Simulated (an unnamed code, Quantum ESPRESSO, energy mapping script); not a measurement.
**VS2: J from the energies of magnetic orders**

Wanted: the magnetic order of VS2, its couplings and an estimate of its ordering temperature, by PBE+U (3.2 eV), QE, GBRV.

Main program and level: Quantum ESPRESSO 7.5; PBE with U = 3.2 eV on V d, ortho-atomic projectors; plane waves, U on orthogonalised atomic orbitals unless named otherwise, collinear spin, no spin–orbit coupling.

## 1. Set-up

The structure is trigonal, space group P-3m1 (No. 164). Conventional cell: a = 3.270 Å, b = 3.270 Å, c = 5.933 Å, α = 90.00°, β = 90.00°, γ = 120.00°. V has 6 S at 2.36 Å nearest. Nearest to S lie 3 V at 2.36 Å. Farther neighbours and most contacts between anions are not listed.

The cell comes from a database of computed structures, and need not be the one that the compound takes in experiment.

The U corrects the self-interaction that lets semilocal functionals spread d and f electrons too far. Its value here is typed, not computed. These runs use Quantum ESPRESSO.

## 2. A first run with parallel moments

One run in the crystal's own cell, under PBE with U = 2.56 eV on V d, ortho-atomic projectors, Quantum ESPRESSO with GBRV potentials, shows which elements keep a moment. Transition or f elements with 0.3 μB or more enter the spin model; moments induced on other atoms do not.

pw.in

```
&control
  calculation = 'scf'
  prefix = 'pw'
  outdir = './tmp/'
  pseudo_dir = './pseudo/'
  verbosity = 'low'
/
&system
  ibrav = 0
  nat = 3
  ntyp = 2
  ecutwfc = 45
  ecutrho = 360
  nbnd = 22
  occupations = 'smearing'
  smearing = 'fd'
  degauss = 0.00367493
  nspin = 2
  starting_magnetization(1) = 0.1538
/
&electrons
  conv_thr = 7.5e-09
  electron_maxstep = 120
  mixing_beta = 0.3
  mixing_mode = 'plain'
/
ATOMIC_SPECIES
  V 50.9415 V.upf
  S 32.0600 S.upf
CELL_PARAMETERS angstrom
  3.26966523 0.00000000 0.00000000
  -1.63483261 2.83161315 0.00000000
  0.00000000 0.00000000 5.93307177
ATOMIC_POSITIONS crystal
  V 0.00000000 0.00000000 0.00000000
  S 0.66666667 0.33333333 0.76062333
  S 0.33333333 0.66666667 0.23937667
K_POINTS automatic
  7 7 4 0 0 0
HUBBARD {ortho-atomic}
U V-3d 2.56
```

Launch:

```
OMP_NUM_THREADS=1 mpirun -n 4 pw.x -nk 4 -in pw.in > pw.out
```

Log:

```text
Program PWSCF v.7.5 starts
[...]
unit-cell volume          =     370.6922 (a.u.)^3
     number of atoms/cell      =            3
[...]
number of electrons       =        25.00
     number of Kohn-Sham states=           22
     kinetic-energy cutoff     =      45.0000  Ry
     charge density cutoff     =     360.0000  Ry
     scf convergence threshold =      7.5E-09
[...]
Exchange-correlation=  SLA  PW   PBX  PBC
[...]
Hubbard projectors: ortho-atomic
     Hubbard parameters of DFT+U (Dudarev formulation) in eV:
[...]
atomic species   magnetization
[...]
12 Sym. Ops., with inversion, found
[...]
number of k points=    28  Fermi-Dirac smearing, width (Ry)=  0.0037
[...]
Number of occupied Hubbard levels =    3.0000
     Atomic wfc used for Hubbard projectors are orthogonalized
[...]
iteration #  1     ecut=    45.00 Ry     beta= 0.30
[...]
Number of occupied Hubbard levels =    3.2842
[...]
total energy              =    -193.20828628 Ry
     estimated scf accuracy    <       0.21359295 Ry
     total magnetization       =     1.02 Bohr mag/cell
     absolute magnetization    =     1.92 Bohr mag/cell
     iteration #  2     ecut=    45.00 Ry     beta= 0.30
[...]
total energy              =    -193.20971987 Ry
     estimated scf accuracy    <       0.37523519 Ry
     total magnetization       =     1.30 Bohr mag/cell
     absolute magnetization    =     2.27 Bohr mag/cell
     iteration #  3     ecut=    45.00 Ry     beta= 0.30
[...]
total energy              =    -193.25542488 Ry
     estimated scf accuracy    <       0.04249438 Ry
     total magnetization       =     1.03 Bohr mag/cell
     absolute magnetization    =     1.85 Bohr mag/cell
[...]
total energy              =    -193.26401123 Ry
[...]
iteration # 18     ecut=    45.00 Ry     beta= 0.30
[...]
total energy              =    -193.26401266 Ry
     estimated scf accuracy    <       0.00000002 Ry
     total magnetization       =     1.03 Bohr mag/cell
     absolute magnetization    =     1.84 Bohr mag/cell
     iteration # 19     ecut=    45.00 Ry     beta= 0.30
[...]
Magnetic moment per site  (integrated on atomic sphere of radius R)
[...]
eigenvalues:
       0.382  0.382  0.505  0.505  0.825
     eigenvectors (columns):
      -0.000 -0.000  0.000  0.000 -1.000
      -0.035 -0.061 -0.519 -0.852 -0.000
[...]
occupation matrix ns (before diag.):
[...]
SPIN  2
     eigenvalues:
[...]
eigenvectors (columns):
[...]
occupation matrix ns (before diag.):
[...]
0.000 -0.000  0.110  0.222 -0.000
       0.000  0.110  0.000 -0.000  0.222
     Number of occupied Hubbard levels =    3.7171
 ------ SPIN UP ------------
          k = 0.0000 0.0000 0.0000 (  1907 PWs)   bands (ev):
   -57.3617 -31.2309 -31.2309 -31.0207  -5.9833  -4.3100   2.2215   5.1213
     5.1213   7.1017   7.5396   7.5396   7.7563   8.6461   8.6461  11.3704
    11.3704  14.6971  15.3025  17.9659  17.9659  18.5982
          k = 0.0000 0.0000 0.1378 (  1902 PWs)   bands (ev):
   -57.3617 -31.2309 -31.2309 -31.0207  -5.8842  -4.4940   2.6435   5.1286
[...]
11.4523  14.7445  16.1346  17.9546  17.9546  18.2525
          k = 0.0000 0.0000-0.2755 (  1944 PWs)   bands (ev):
[...]
11.5334  14.8677  16.9197  17.9379  17.9379  18.3940
          k = 0.0000 0.1650 0.0000 (  1915 PWs)   bands (ev):
[...]
k = 0.0000 0.1650-0.2755 (  1896 PWs)   bands (ev):
[...]
k = 0.0000 0.3299-0.2755 (  1892 PWs)   bands (ev):
[...]
k =-0.1429 0.4124-0.1378 (  1884 PWs)   bands (ev):
[...]
------ SPIN DOWN ----------
[...]
k = 0.2857 0.4949 0.0000 (  1895 PWs)   bands (ev):
[...]
k = 0.2857 0.4949 0.1378 (  1886 PWs)   bands (ev):
[...]
k = 0.0000 0.3299-0.1378 (  1892 PWs)   bands (ev):
[...]
k = 0.0000 0.4949-0.1378 (  1878 PWs)   bands (ev):
[...]
12.4133  14.1628  15.4989  16.2822  17.3666  18.5755
          k =-0.1429 0.4124-0.1378 (  1884 PWs)   bands (ev):
   -55.9752 -30.1581 -30.1013 -29.2334  -4.4909  -4.0830   3.4477   3.8425
     5.0834   5.3559   5.8686   6.2533   9.7401  10.0196  10.9300  11.4521
    12.2206  15.1115  16.8952  17.1365  17.4261  18.3048
     the Fermi energy is     8.3617 ev
!    total energy              =    -193.26401277 Ry
     estimated scf accuracy    <          1.1E-09 Ry
     smearing contrib. (-TS)   =      -0.00036475 Ry
     internal energy E=F+TS    =    -193.26364802 Ry
     The total energy is F=E-TS. E is the sum of the following terms:
     one-electron contribution =    -115.55190088 Ry
     hartree contribution      =      66.35985884 Ry
     xc contribution           =     -36.53371878 Ry
     ewald contribution        =    -107.71793824 Ry
     Hubbard energy            =       0.18005104 Ry
     total magnetization       =     1.03 Bohr mag/cell
     absolute magnetization    =     1.84 Bohr mag/cell
     convergence has been achieved in  19 iterations
=------------------------------------------------------------------------------=
   JOB DONE.
=------------------------------------------------------------------------------=
```

Elapsed: 19 s, on 4 MPI ranks of Arm Neoverse V2, shared host; peak memory 0.5 GiB.

Spin moment in the sphere by atom:

```csv
atom,spin moment in the sphere (μB)
V1,1.19
S2,-0.16
S3,-0.16
```

The run ends ferromagnetic; V carries the moments.

## 3. Run 1 (parallel; cell A, 6 atoms)

Each cell gets its own parallel run on the same mesh, so that most of the mesh error cancels in the differences.

The potential files are GBRV's for PBE; pw.x takes the functional from them.

pw.in

```
&control
  calculation = 'scf'
  prefix = 'pw'
  outdir = './tmp/'
  pseudo_dir = './pseudo/'
  verbosity = 'low'
/
&system
  ibrav = 0
  nat = 6
  ntyp = 2
  ecutwfc = 45
  ecutrho = 360
  nbnd = 39
  occupations = 'smearing'
  smearing = 'fd'
  degauss = 0.00367493
  nspin = 2
  starting_magnetization(1) = 0.1538
/
&electrons
  conv_thr = 1.5e-08
  electron_maxstep = 120
  mixing_beta = 0.3
  mixing_mode = 'plain'
/
ATOMIC_SPECIES
  V 50.9415 V.upf
  S 32.0600 S.upf
CELL_PARAMETERS angstrom
  -3.26966523 0.00000000 0.00000000
  0.00000000 5.66322630 0.00000000
  1.63483261 -2.83161315 -5.93307177
ATOMIC_POSITIONS crystal
  V 0.00000000 0.00000000 0.00000000
  V 0.50000000 0.50000000 0.00000000
  S 0.11968833 0.78635500 0.23937667
  S 0.61968833 0.28635500 0.23937667
  S 0.88031167 0.21364500 0.76062333
  S 0.38031167 0.71364500 0.76062333
K_POINTS automatic
  7 4 7 0 0 0
HUBBARD {ortho-atomic}
U V-3d 3.2
```

Log:

```text
[banner, memory and clock lines left out]
Program PWSCF v.7.5 starts
[...]
unit-cell volume          =     741.3843 (a.u.)^3
     number of atoms/cell      =            6
[...]
number of electrons       =        50.00
     number of Kohn-Sham states=           39
     kinetic-energy cutoff     =      45.0000  Ry
     charge density cutoff     =     360.0000  Ry
     scf convergence threshold =      1.5E-08
[...]
Exchange-correlation=  SLA  PW   PBX  PBC
[...]
Hubbard projectors: ortho-atomic
     Hubbard parameters of DFT+U (Dudarev formulation) in eV:
[...]
atomic species   magnetization
[...]
4 Sym. Ops., with inversion, found
[...]
number of k points=   104  Fermi-Dirac smearing, width (Ry)=  0.0037
[...]
Number of occupied Hubbard levels =    6.0000
     Atomic wfc used for Hubbard projectors are orthogonalized
[...]
iteration #  1     ecut=    45.00 Ry     beta= 0.30
[...]
Number of occupied Hubbard levels =    6.5278
[...]
total energy              =    -386.31883956 Ry
     estimated scf accuracy    <       0.42936486 Ry
     total magnetization       =     2.05 Bohr mag/cell
     absolute magnetization    =     4.12 Bohr mag/cell
     iteration #  2     ecut=    45.00 Ry     beta= 0.30
[...]
total energy              =    -386.32717449 Ry
     estimated scf accuracy    <       0.76873528 Ry
     total magnetization       =     2.62 Bohr mag/cell
     absolute magnetization    =     4.87 Bohr mag/cell
     iteration #  3     ecut=    45.00 Ry     beta= 0.30
[...]
total energy              =    -386.41789557 Ry
     estimated scf accuracy    <       0.07679010 Ry
     total magnetization       =     2.08 Bohr mag/cell
     absolute magnetization    =     3.97 Bohr mag/cell
     iteration #  4     ecut=    45.00 Ry     beta= 0.30
[...]
total energy              =    -386.43166549 Ry
     estimated scf accuracy    <       0.01163878 Ry
     total magnetization       =     2.14 Bohr mag/cell
     absolute magnetization    =     4.20 Bohr mag/cell
     iteration #  5     ecut=    45.00 Ry     beta= 0.30
[...]
total energy              =    -386.43430083 Ry
     estimated scf accuracy    <       0.00174860 Ry
     total magnetization       =     2.13 Bohr mag/cell
     absolute magnetization    =     4.23 Bohr mag/cell
     iteration #  6     ecut=    45.00 Ry     beta= 0.30
[...]
total energy              =    -386.43465933 Ry
     estimated scf accuracy    <       0.00157848 Ry
     total magnetization       =     2.11 Bohr mag/cell
     absolute magnetization    =     4.22 Bohr mag/cell
     iteration #  7     ecut=    45.00 Ry     beta= 0.30
[...]
total energy              =    -386.43540068 Ry
     estimated scf accuracy    <       0.00085670 Ry
     total magnetization       =     2.11 Bohr mag/cell
     absolute magnetization    =     4.22 Bohr mag/cell
     iteration #  8     ecut=    45.00 Ry     beta= 0.30
[...]
total energy              =    -386.43612156 Ry
     estimated scf accuracy    <       0.00085658 Ry
     total magnetization       =     2.10 Bohr mag/cell
     absolute magnetization    =     4.20 Bohr mag/cell
     iteration #  9     ecut=    45.00 Ry     beta= 0.30
[...]
total energy              =    -386.43645380 Ry
     estimated scf accuracy    <       0.00077022 Ry
     total magnetization       =     2.10 Bohr mag/cell
     absolute magnetization    =     4.19 Bohr mag/cell
     iteration # 10     ecut=    45.00 Ry     beta= 0.30
[...]
total energy              =    -386.43169179 Ry
     estimated scf accuracy    <       0.00075452 Ry
     total magnetization       =     2.10 Bohr mag/cell
     absolute magnetization    =     4.18 Bohr mag/cell
[...]
total energy              =    -386.44037825 Ry
[...]
iteration # 19     ecut=    45.00 Ry     beta= 0.30
[...]
total energy              =    -386.44040640 Ry
     estimated scf accuracy    <       0.00000022 Ry
     total magnetization       =     2.05 Bohr mag/cell
     absolute magnetization    =     3.75 Bohr mag/cell
     iteration # 20     ecut=    45.00 Ry     beta= 0.30
[...]
total energy              =    -386.44040737 Ry
     estimated scf accuracy    <       0.00000026 Ry
     total magnetization       =     2.05 Bohr mag/cell
     absolute magnetization    =     3.75 Bohr mag/cell
     iteration # 21     ecut=    45.00 Ry     beta= 0.30
[...]
total energy              =    -386.44040714 Ry
     estimated scf accuracy    <       0.00000004 Ry
     total magnetization       =     2.05 Bohr mag/cell
     absolute magnetization    =     3.74 Bohr mag/cell
     iteration # 22     ecut=    45.00 Ry     beta= 0.30
[...]
total energy              =    -386.44040750 Ry
     estimated scf accuracy    <       0.00000006 Ry
     total magnetization       =     2.05 Bohr mag/cell
     absolute magnetization    =     3.75 Bohr mag/cell
     iteration # 23     ecut=    45.00 Ry     beta= 0.30
[...]
Magnetic moment per site  (integrated on atomic sphere of radius R)
     atom   1 (R=0.298)  charge= 10.6589  magn=  1.2160
     atom   2 (R=0.298)  charge= 10.6589  magn=  1.2158
     atom   3 (R=0.298)  charge=  4.0043  magn= -0.1622
     atom   4 (R=0.298)  charge=  4.0043  magn= -0.1622
     atom   5 (R=0.298)  charge=  4.0043  magn= -0.1622
     atom   6 (R=0.298)  charge=  4.0043  magn= -0.1622
     End of self-consistent calculation
     =================== HUBBARD OCCUPATIONS ===================
     ------------------------ ATOM    1 ------------------------
     Tr[ns(  1)] (up, down, total) =   2.59136  1.09316  3.68452
     Atomic magnetic moment for atom   1 =   1.49820
     SPIN  1
     eigenvalues:
       0.349  0.351  0.499  0.500  0.892
     eigenvectors (columns):
       0.000 -0.005 -0.001  0.000 -1.000
      -0.264 -0.000  0.000 -0.965 -0.000
       0.000 -0.260 -0.965 -0.000  0.002
      -0.000  0.965 -0.260 -0.000 -0.005
       0.965  0.000  0.000 -0.264  0.000
     occupation matrix ns (before diag.):
       0.892  0.000 -0.001  0.003 -0.000
       0.000  0.489  0.000 -0.000  0.038
      -0.001  0.000  0.489  0.037 -0.000
       0.003 -0.000  0.037  0.361  0.000
[...]
SPIN  2
     eigenvalues:
[...]
eigenvectors (columns):
[...]
occupation matrix ns (before diag.):
[...]
------------------------ ATOM    2 ------------------------
     Tr[ns(  2)] (up, down, total) =   2.59126  1.09324  3.68451
     Atomic magnetic moment for atom   2 =   1.49802
     SPIN  1
     eigenvalues:
[...]
eigenvectors (columns):
[...]
occupation matrix ns (before diag.):
[...]
SPIN  2
     eigenvalues:
[...]
eigenvectors (columns):
[...]
occupation matrix ns (before diag.):
       0.094  0.000 -0.000 -0.000 -0.000
       0.000  0.282  0.000 -0.000  0.113
      -0.000  0.000  0.280  0.114  0.000
      -0.000 -0.000  0.114  0.218  0.000
      -0.000  0.113  0.000  0.000  0.219
     Number of occupied Hubbard levels =    7.3690
     Number of k-points >= 100: set verbosity='high' to print the bands.
     the Fermi energy is     8.3754 ev
!    total energy              =    -386.44040757 Ry
     estimated scf accuracy    <          7.2E-09 Ry
     smearing contrib. (-TS)   =      -0.00059665 Ry
     internal energy E=F+TS    =    -386.43981093 Ry
     The total energy is F=E-TS. E is the sum of the following terms:
     one-electron contribution =    -230.98652977 Ry
     hartree contribution      =     132.63648514 Ry
     xc contribution           =     -73.08451036 Ry
     ewald contribution        =    -215.43587648 Ry
     Hubbard energy            =       0.43062055 Ry
     total magnetization       =     2.05 Bohr mag/cell
     absolute magnetization    =     3.75 Bohr mag/cell
     convergence has been achieved in  23 iterations
```

The job ended after 4.8 min (4 MPI ranks; peak memory 1.3 GiB).

Spin moment in the sphere by atom:

```csv
atom,spin moment in the sphere (μB)
V1,1.22
V2,1.22
S3,-0.16
S4,-0.16
S5,-0.16
S6,-0.16
```

The run ends ferromagnetic.

## 4. Order 2: compensated +−, cell A of 6 atoms

This order reverses 4 of the 6 neighbours at 3.27 Å and 2 of the 2 neighbours at 5.93 Å, counted for an average magnetic atom.

Edit pw.in of step 3 so:

```diff
@@ -10,6 +10,6 @@
   nat = 6
-  ntyp = 2
+  ntyp = 3
   ecutwfc = 45
   ecutrho = 360
-  nbnd = 39
+  nbnd = 37
   occupations = 'smearing'
@@ -19,2 +19,3 @@
   starting_magnetization(1) = 0.1538
+  starting_magnetization(2) = -0.1538
 /
@@ -27,3 +28,4 @@
 ATOMIC_SPECIES
-  V 50.9415 V.upf
+  V1 50.9415 V.upf
+  V2 50.9415 V.upf
   S 32.0600 S.upf
@@ -34,4 +36,4 @@
 ATOMIC_POSITIONS crystal
-  V 0.00000000 0.00000000 0.00000000
-  V 0.50000000 0.50000000 0.00000000
+  V1 0.00000000 0.00000000 0.00000000
+  V2 0.50000000 0.50000000 0.00000000
   S 0.11968833 0.78635500 0.23937667
@@ -43,2 +45,3 @@
 HUBBARD {ortho-atomic}
-U V-3d 3.2
+U V1-3d 3.2
+U V2-3d 3.2
```

Log:

```text
[banner, memory and clock lines left out]
Program PWSCF v.7.5 starts
[...]
unit-cell volume          =     741.3843 (a.u.)^3
     number of atoms/cell      =            6
[...]
number of electrons       =        50.00
     number of Kohn-Sham states=           37
     kinetic-energy cutoff     =      45.0000  Ry
     charge density cutoff     =     360.0000  Ry
     scf convergence threshold =      1.5E-08
[...]
Exchange-correlation=  SLA  PW   PBX  PBC
[...]
Hubbard projectors: ortho-atomic
     Hubbard parameters of DFT+U (Dudarev formulation) in eV:
[...]
atomic species   magnetization
[...]
4 Sym. Ops., with inversion, found
[...]
number of k points=   104  Fermi-Dirac smearing, width (Ry)=  0.0037
[...]
Number of occupied Hubbard levels =    6.0000
     Atomic wfc used for Hubbard projectors are orthogonalized
[...]
iteration #  1     ecut=    45.00 Ry     beta= 0.30
[...]
Number of occupied Hubbard levels =    6.6250
[...]
total energy              =    -386.31709643 Ry
     estimated scf accuracy    <       0.37773805 Ry
     total magnetization       =    -0.00 Bohr mag/cell
     absolute magnetization    =     3.60 Bohr mag/cell
     iteration #  2     ecut=    45.00 Ry     beta= 0.30
[...]
total energy              =    -386.34232553 Ry
     estimated scf accuracy    <       0.58109550 Ry
     total magnetization       =     0.00 Bohr mag/cell
     absolute magnetization    =     4.17 Bohr mag/cell
     iteration #  3     ecut=    45.00 Ry     beta= 0.30
[...]
total energy              =    -386.41186635 Ry
     estimated scf accuracy    <       0.05480124 Ry
     total magnetization       =     0.00 Bohr mag/cell
     absolute magnetization    =     3.51 Bohr mag/cell
[...]
total energy              =    -386.44298439 Ry
[...]
iteration # 25     ecut=    45.00 Ry     beta= 0.30
[...]
total energy              =    -386.44298497 Ry
     estimated scf accuracy    <       0.00000002 Ry
     total magnetization       =    -0.00 Bohr mag/cell
     absolute magnetization    =     3.40 Bohr mag/cell
     iteration # 26     ecut=    45.00 Ry     beta= 0.30
[...]
Magnetic moment per site  (integrated on atomic sphere of radius R)
     atom   1 (R=0.298)  charge= 10.6834  magn=  1.3005
     atom   2 (R=0.298)  charge= 10.6834  magn= -1.3005
     atom   3 (R=0.298)  charge=  3.9967  magn=  0.0461
     atom   4 (R=0.298)  charge=  3.9967  magn= -0.0461
     atom   5 (R=0.298)  charge=  3.9967  magn=  0.0461
     atom   6 (R=0.298)  charge=  3.9967  magn= -0.0461
     End of self-consistent calculation
     =================== HUBBARD OCCUPATIONS ===================
     ------------------------ ATOM    1 ------------------------
     Tr[ns(  1)] (up, down, total) =   2.64846  1.06311  3.71157
     Atomic magnetic moment for atom   1 =   1.58535
     SPIN  1
     eigenvalues:
       0.194  0.427  0.434  0.752  0.842
     eigenvectors (columns):
       0.951  0.122 -0.000 -0.000  0.283
      -0.000 -0.000 -0.695 -0.719 -0.000
[...]
occupation matrix ns (before diag.):
[...]
SPIN  2
     eigenvalues:
[...]
eigenvectors (columns):
[...]
occupation matrix ns (before diag.):
[...]
------------------------ ATOM    2 ------------------------
     Tr[ns(  2)] (up, down, total) =   1.06310  2.64848  3.71157
     Atomic magnetic moment for atom   2 =  -1.58538
     SPIN  1
     eigenvalues:
[...]
eigenvectors (columns):
[...]
occupation matrix ns (before diag.):
[...]
SPIN  2
     eigenvalues:
[...]
eigenvectors (columns):
[...]
occupation matrix ns (before diag.):
[...]
0.149 -0.000 -0.183  0.619  0.000
      -0.000 -0.159 -0.000  0.000  0.588
     Number of occupied Hubbard levels =    7.4231
     Number of k-points >= 100: set verbosity='high' to print the bands.
     the Fermi energy is     7.8670 ev
!    total energy              =    -386.44298519 Ry
     estimated scf accuracy    <          7.4E-09 Ry
     smearing contrib. (-TS)   =      -0.00120154 Ry
     internal energy E=F+TS    =    -386.44178366 Ry
     The total energy is F=E-TS. E is the sum of the following terms:
     one-electron contribution =    -231.28231271 Ry
     hartree contribution      =     132.99417087 Ry
     xc contribution           =     -73.12403074 Ry
     ewald contribution        =    -215.43587648 Ry
     Hubbard energy            =       0.40626540 Ry
     total magnetization       =    -0.00 Bohr mag/cell
     absolute magnetization    =     3.40 Bohr mag/cell
     convergence has been achieved in  26 iterations
```

Run time: 4.8 min. Hardware: 4 MPI ranks; peak memory 1.3 GiB.

Spin moment in the sphere by atom:

```csv
atom,spin moment in the sphere (μB)
V1,1.30
V2,-1.30
S3,0.05
S4,-0.05
S5,0.05
S6,-0.05
```

The run ends antiferromagnetic, 15.48 meV a magnetic atom below the parallel order of its cell (energies taken at zero occupation width, not the printed F).

(Part 1 of 2 ends here.)

[Logs and program files are shortened in this print: banners, set-up blocks, solver, clock and traceback lines can be left out without a mark of their own.]

[Logs are printed without paths, hosts, clocks, repeated set-up lines and the standing remarks that a program may print on its own settings, such as how far it seeks lower states.]

[Hosts, paths, dates, database ids (printed as entryN), source tags and the programs' standing remarks are cut or masked in the printed files.]

[Where a cell is said to come from a database of computed structures, the database is the Materials Project.]
